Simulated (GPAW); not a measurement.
# CsSnI3: what the settings do to the optical spectrum, part 2 of 2

Settings are changed, step by step, from a base run on CsSnI3. The cell comes from an older database entry, whose edges can differ from later determinations, mostly by under a per cent.

GPAW 26.7.0; DFT, LDA, plane-wave PAW (GPAW data sets), scalar-relativistic, RPA, optical limit.

So far, electronic dielectric constant ε∞, mean over x, y and z (by symmetry where fewer were run): step 4 (dielectric function, RPA) 33.8.

The database entry behind the starting cell lists a temperature of 500 K, so it need not match the best structure at ambient conditions.

### 7. Local-field cutoff, 15 eV

Local fields come from the short-wavelength part of the response; the cutoff sets how many plane waves describe it.

Input file df.py:

```python
from gpaw.response.df import DielectricFunction

df = DielectricFunction('full.gpw', frequencies={'type': 'nonlinear', 'domega0': 0.03, 'omega2': 8},
                        ecut=15,
                        eta=0.1,
                        nbands=97,
                        txt='df.txt')
for direction in ['x']:
    df.get_dielectric_function(xc='RPA', direction=direction, filename=f'df_{direction}.csv')
```

Launch:

```bash
OMP_NUM_THREADS=1 python df.py
```

Numbers of over 12 decimals in the logs are rounded to 6 here.

The log of the run:

```text
Using integrator: PointIntegrator
NonLinearFrequencyDescriptor(from 0.000 to 46.201 eV, 455 points)
Nonperiodic BCs:  [False False False]
Using integrator: PointIntegrator
NonLinearFrequencyDescriptor(from 0.000 to 46.201 eV, 455 points)
Nonperiodic BCs:  [False False False]

Calculating chi0 body with:
    Ground state adapter containing:
    Number of spins: 1
    Number of kpoints: 216
    Number of irreducible kpoints: 20
    Number of completely occupied states: 22
    Number of partially occupied states: 22

    Linear response parametrization:
    q_c: [0.0, 0.0, 0.0]
[...]
Calculating chi0 optical extensions with:
    Ground state adapter containing:
    Number of spins: 1
    Number of kpoints: 216
    Number of irreducible kpoints: 20
    Number of completely occupied states: 22
    Number of partially occupied states: 22

    Linear response parametrization:
    Number of frequency points: 455
    Planewave cutoff: 15.0
    Number of bands: 97
    Number of planewaves: 27
    Broadening (eta): 0.1
Integrating chi0 head and wings.

Symmetries of q_c:
    Direct symmetries (Uq -> q): 48
    Indirect symmetries (TUq -> q): 0
In total 48 allowed symmetries.

20 groups of equivalent kpoints. 90.740741% reduction.

Integral kind: spectral function wings
```

Wall time 66 s (1 thread of Arm Neoverse V1, shared host); peak memory 0.43 GiB.

Numbers from this step:

```
electronic dielectric constant ε∞, mean over x, y and z (by symmetry where fewer were run) : 35.44
```

The local-field cutoff is low, so local fields may not be converged.

The Im ε has structure finer than the step of the table below, so its rows give means over 0.5 eV, whole bins alone (the curve runs from 0 to 15.0 eV). Peaks (eV: height): base run 0.27: 32.6, 0.94: 13.8, 1.52: 13.0, 1.95: 14.8; local-field cutoff, 15 eV 0.27: 33.8, 0.94: 15.1, 1.52: 14.1, 1.95: 15.8.

The runs together. The Im ε by photon energy; means over each step:

| photon energy (eV) | base run | local-field cutoff, 15 eV |
| --- | --- | --- |
| 0.5 | 11.1 | 11.5 |
| 1.0 | 8.05 | 8.83 |
| 1.5 | 9.82 | 10.8 |
| 2.0 | 9.89 | 10.5 |
| 2.5 | 6.83 | 6.94 |
| 3.0 | 3.87 | 3.95 |
| 3.5 | 3.75 | 3.79 |
| 4.0 | 2.96 | 2.84 |
| 4.5 | 1.91 | 1.89 |
| 5.0 | 2.13 | 2.19 |
| 5.5 | 2.69 | 2.81 |
| 6.0 | 3.39 | 3.75 |
| 6.5 | 2.89 | 3.22 |
| 7.0 | 2.14 | 2.45 |
| 7.5 | 2.03 | 2.39 |
| 8.0 | 2.28 | 2.85 |
| 8.5 | 2.37 | 2.87 |
| 9.0 | 2.16 | 2.25 |
| 9.5 | 1.38 | 1.40 |
| 10.0 | 1.20 | 1.25 |
| 10.5 | 1.10 | 1.14 |
| 11.0 | 0.918 | 0.982 |
| 11.5 | 0.986 | 1.14 |
| 12.0 | 1.09 | 1.15 |
| 12.5 | 1.18 | 1.26 |
| 13.0 | 1.07 | 1.17 |
| 13.5 | 1.03 | 1.12 |
| 14.0 | 0.914 | 0.972 |
| 14.5 | 0.836 | 0.917 |

ε∞ goes from 33.8 to 35.4, at about the same cost with the bands' step included (this step alone took 66 s, against 74 s).

### 8. Coarser mesh, 4×4×4

The spectrum is a sum over the zone, so the mesh is the first thing to converge.

This step: DFT, LDA, plane-wave PAW (GPAW data sets), scalar-relativistic, bands at fixed density (GPAW 26.7.0).

Input file nscf.py:

```python
from ase.dft.bandgap import bandgap
from gpaw import GPAW, FermiDirac

calc = GPAW('gs.gpw').fixed_density(kpts={'size': (4, 4, 4), 'gamma': True}, nbands=103, convergence={'bands': 97},
                                    occupations=FermiDirac(0.001), txt='nscf.txt')
print('gap (eV)', bandgap(calc, output=None)[0])
print('direct gap (eV)', bandgap(calc, direct=True, output=None)[0])
print('top band over the Fermi level (eV)', min(calc.get_eigenvalues(kpt=k)[96] for k in range(len(calc.get_ibz_k_points()))) - calc.get_fermi_level())
calc.write('full.gpw', mode='all')
```

Launch:

```bash
OMP_NUM_THREADS=1 python nscf.py
```

The log of the run:

```text
Diagonalizing LCAO Hamiltonian
Converting LCAO to pw mode
convergence criteria:
- Maximum integral of absolute [eigenst]ate change: 4e-08 eV^2 / valence electron
maximum number of iterations: 150

SCF iterations
|iter     |      energy | eigst |  dens |
|iter:   1||             | +3.71 |       |
|iter:   2||             | +2.44 |       |
|iter:   3||             | +1.53 |       |
[...]
|iter:  37||             | -6.05 |       |
|iter:  38||             | -6.12 |       |
```

Elapsed: 7.6 min, on 1 thread; peak memory 0.37 GiB.

The run was cut off at its time limit.

### 9. Cost and result

Times include the step that made the bands; memory is that of the last step alone.

Times are for 1 thread of Arm Neoverse V1, shared host. The series side by side:

| no. | run | electronic dielectric constant ε∞, mean over x, y and z (by symmetry where fewer were run) | time | memory (GiB) |
| --- | --- | --- | --- | --- |
| 1 | dielectric function, RPA | 33.76 | 19 min | 0.96 |
| 2 | broadening, 0.5 eV | 16.22 | 19 min | 0.97 |
| 3 | fewer bands | 33.67 | 18 min | 0.93 |
| 4 | local-field cutoff, 15 eV | 35.44 | 18 min | 0.43 |

### 10. What came out

```yaml
electronic_dielectric_constant_eps_infinity_mean_over_x_y_and_z_by_symmetry_where_fewer_were_run_rpa: 33.8
```

**Reading.** ε∞ moves most in “broadening, 0.5 eV” (-52 %) and “local-field cutoff, 15 eV” (+5 %). It changes by under 1 % in “fewer bands”. On the mesh the gap is 0.27 eV and the least direct gap 0.27 eV. Across the runs of step 9 the electronic dielectric constant ε∞, mean over x, y and z (by symmetry where fewer were run) runs from 16.2 (broadening, 0.5 eV) to 35.4 (local-field cutoff, 15 eV). Excitons and phonon-assisted transitions are missing; LDA gaps are as a rule too small, which pulls the onset down and ε∞ up. Spin-orbit coupling is left out although heavy atoms are present. The gap is small and seen on the mesh alone; bands may touch between the points, and no carriers' term was added. In the base run the sum runs over mesh points 0.17 Å⁻¹ apart with no interpolation, so peaks are partly noise of the mesh; over so small a direct gap single mesh points weigh heavily, so ε∞, n and their changes from run to run can be far off. Besides steps told in other documents, this task had 1 step that ran out of time; those not told in a step above aren't shown.

[Machine, clock and banner lines and Python warnings are left out of the logs.]

[Logs are printed without paths, hosts, clocks, repeated set-up lines and the standing remarks that a program may print on its own settings, such as how far it seeks lower states.]

[Hosts, paths, dates, database ids (printed as entryN), source tags and the programs' standing remarks are cut or masked in the printed files.]
